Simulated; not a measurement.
# Bands by layer and vacuum level of the (211) face of bcc Li (12-atom slab), part 3 of 3

Wanted: the bands by layer, the work function or ionisation potential, and valence spectra of the (211) face of bcc Li (12-atom slab).

DFT, PBEsol, plane-wave PAW, default files, scalar-relativistic.

So far, work function, upper face (eV): step 3 (relaxation) 3.01.

### Step 4. Bands by layer (continued)

The planar mean, electrostatic potential oscillates, so the rows of the table below give means over windows of 1.44 Å about each position, cut where the curve ends. Its maxima inside the range that stand out by 2 % of the span (Å: eV): 7.5: -0.489, 8.8: 0.166, 10.2: 0.164, 11.5: 0.0877, 12.9: 0.370, 14.4: 0.332, 15.8: 0.370, 17.3: 0.0877, 18.5: 0.164, 20.0: 0.166, 21.3: -0.489. Its minima: 6.9: -1.80, 8.1: -1.56, 9.5: -1.42, 10.9: -1.42, 12.2: -1.42, 13.7: -1.39, 15.1: -1.39, 16.5: -1.42, 17.8: -1.42, 19.3: -1.42, 20.7: -1.56, 21.9: -1.80.

From the Fermi level. Table of planar mean, electrostatic potential by z; means over each step:

```csv
z (Å),"planar mean, electrostatic potential (eV)"
0.72,3.01
2.16,3.01
3.60,2.98
5.04,2.63
6.48,-0.225
7.92,-0.977
9.36,-0.639
10.80,-0.663
12.24,-0.616
13.68,-0.566
15.12,-0.565
16.56,-0.624
18.00,-0.665
19.44,-0.644
20.88,-1.01
22.32,-0.130
23.76,2.66
25.20,2.99
26.64,3.01
28.08,3.01
```

Sums over each group's atoms; left-over states aren't shared out by site. Site centres, by row:

```
       group  element  shell  occupied states  centre of occupied part (eV)  centre up to the window's top (eV)
     layer 1       Li     2s           0.8731                        -1.164                            -0.04427
     layer 2       Li     2s           0.9195                        -1.415                             -0.3791
     layer 3       Li     2s           0.9188                        -1.533                             -0.4457
      middle       Li     2s            1.831                        -1.438                              -0.361
other layers       Li     2s             6.38                        -1.423                             -0.3474
```

Table of broadened DOS, unweighted empty DOS by E, zero at the Fermi level; read off at these points:

```
E (eV)  broadened DOS, unweighted empty DOS (states/eV/cell)
 -0.93                                                7.0e-5
 -0.72                                               0.00275
 -0.53                                                0.0494
 -0.33                                                 0.424
 -0.23                                                 0.952
 -0.03                                                  2.97
  0.17                                                  5.38
  0.38                                                  6.66
  0.47                                                  6.80
  0.57                                                  6.74
  0.78                                                  6.42
  0.97                                                  6.02
  1.07                                                  5.82
  1.27                                                  5.47
  1.48                                                  5.18
  1.68                                                  4.80
  1.88                                                  4.30
  2.08                                                  3.83
  2.27                                                  3.41
  2.38                                                  3.20
  2.58                                                  2.93
  2.77                                                  3.22
  2.98                                                  4.33
```

Recipe: projected DOS times atomic cross section and asymmetry factor (linear light, 0° from the polarisation), occupied states only, Fermi edge at 300 K, a Lorentzian width of 0.05 eV growing by 0 eV per eV of binding energy, and a resolution of 0.1 eV. Each atom is damped by exp[−depth/(λ cos θ)], θ = 60° from the normal, λ from the universal curve. Curves are cut 10 eV under the photon energy, above any shell that the free atom's threshold puts out of reach, or at the lower edge of the window: 5.3 eV at 21.2 eV, 5.3 eV at 60 eV, 5.3 eV at 600 eV, 5.3 eV at 1486.7 eV and 5.3 eV at 5414.7 eV. A star in tables and legends marks shells that hold the states left over by the projection (9.0 % of the filled ones), a stand-in for orbitals that the files don't project on. Matrix elements of the solid and inelastic losses aren't modelled, nor non-dipole terms, which matter above 3 keV.

How the area divides among the shells (%):

```
shell  21.2 eV  60 eV  600 eV  1486.7 eV  5414.7 eV
Li 2s     98.7   99.6   100.0      100.0      100.0
```

Regions along c: top from 19.9 to 25.9 Å, middle from 12.4 to 16.3 Å.

States with weight above 0.08 nearest the zero at (½,0) of the zone, within the window kept, -3.4 to 3.6 eV (levels that the program groups as degenerate share a row):

```
E (eV)  weight, total  weight, top  weight, middle
 -0.41           1.00         0.09            0.28
 -0.41           1.00         0.08            0.32
 -0.28           1.00         0.12            0.06
 -0.21           1.00         0.15            0.12
  0.02           1.00         0.07            0.57
  0.17           1.00         0.30            0.19
  0.41           1.00         0.35            0.09
  0.76           1.00         0.25            0.18
  1.51           1.00         0.19            0.20
  2.36           1.00         0.21            0.21
```

States with weight above 0.08 nearest the zero at Γ of the zone, within the window kept, -3.4 to 3.6 eV (levels that the program groups as degenerate share a row):

```csv
E (eV),"weight, total","weight, top","weight, middle"
-2.23,1.00,0.23,0.17
-1.51,1.00,0.21,0.20
-0.73,1.00,0.23,0.20
0.05,1.00,0.27,0.13
0.25,1.00,0.07,0.33
0.49,1.00,0.18,0.05
0.86,1.00,0.28,0.19
1.05,1.00,0.23,0.35
1.73,1.00,0.23,0.16
1.78,1.00,0.23,0.17
```

States with weight above 0.08 nearest the zero at (0,½) of the zone, within the window kept, -3.4 to 3.6 eV (levels that the program groups as degenerate share a row):

```
E (eV)  weight, total  weight, top  weight, middle
  0.28           2.00         0.15            0.67
  0.42           2.00         0.29            0.31
  0.63           2.00         0.40            0.45
  0.89           2.00         0.49            0.30
  1.18           2.00         0.38            0.38
  1.54           2.00         0.24            0.59
  3.21           2.00         0.12            0.85
  3.44           2.00         0.53            0.27
```

States with weight above 0.08 nearest the zero at (½,½) of the zone, within the window kept, -3.4 to 3.6 eV (levels that the program groups as degenerate share a row):

| E (eV) | weight, total | weight, top | weight, middle |
| --- | --- | --- | --- |
| -2.31 | 2.00 | 0.14 | 0.70 |
| -2.10 | 2.00 | 0.33 | 0.12 |
| -1.67 | 2.00 | 0.42 | 0.68 |
| -1.09 | 2.00 | 0.41 | 0.33 |
| -0.39 | 2.00 | 0.36 | 0.53 |
| 0.24 | 2.00 | 0.43 | 0.39 |
| 1.19 | 2.00 | 0.85 | 0.05 |
| 3.41 | 2.00 | 0.58 | 0.30 |

The largest force component on a free atom is 0.006 eV/Å, so the atoms are at rest for these settings too. At the Fermi level the DOS is 5.77 states/eV a cell.

### Step 5. Outcome

| Item | Value |
| --- | --- |
| work function | 3.01 eV |
| states held at the top | 1.19 eV at (½,½) (42 % on each face) |

In words: The Fermi level of the (211) face of bcc Li (12-atom slab) lies 3.01 eV below the vacuum. 1 level of weight over 0.3 between −3.0 and 3.0 eV at the labelled points keeps to the outer layers (over 36 % in the top region, under 6 % in the middle), as surface states do; it lies at 1.19 eV ((½,½)), an empty state that only inverse or two-photon photoemission would see.

Wall times of the underlying runs (PBEsol, Li, cutoff 420 eV), all on 4 threads of Arm Neoverse V1, shared host:

| run | atoms | k-mesh | dense mesh | wall time |
| --- | --- | --- | --- | --- |
| SCF, fields at the nuclei and DOS | 1 | 16×16×16 | 22×22×22 | 1.5 s |
| relaxation of atoms | 12 | 16×16×1 | – | 83 s |
| SCF, states at listed k-points, fields at the nuclei and DOS | 12 | 20×20×1 | – | 39 s |

[Logs are printed without paths, hosts, clocks, repeated set-up lines and the standing remarks that a program may print on its own settings, such as how far it seeks lower states.]

[Hosts, paths, dates, database ids (printed as entryN), source tags and the programs' standing remarks are cut or masked in the printed files.]

[Maps of the electrostatic potential energy from the program leave out the sawtooth potential of an applied field or a dipole correction, so their vacuum need not be flat; work functions include it.]
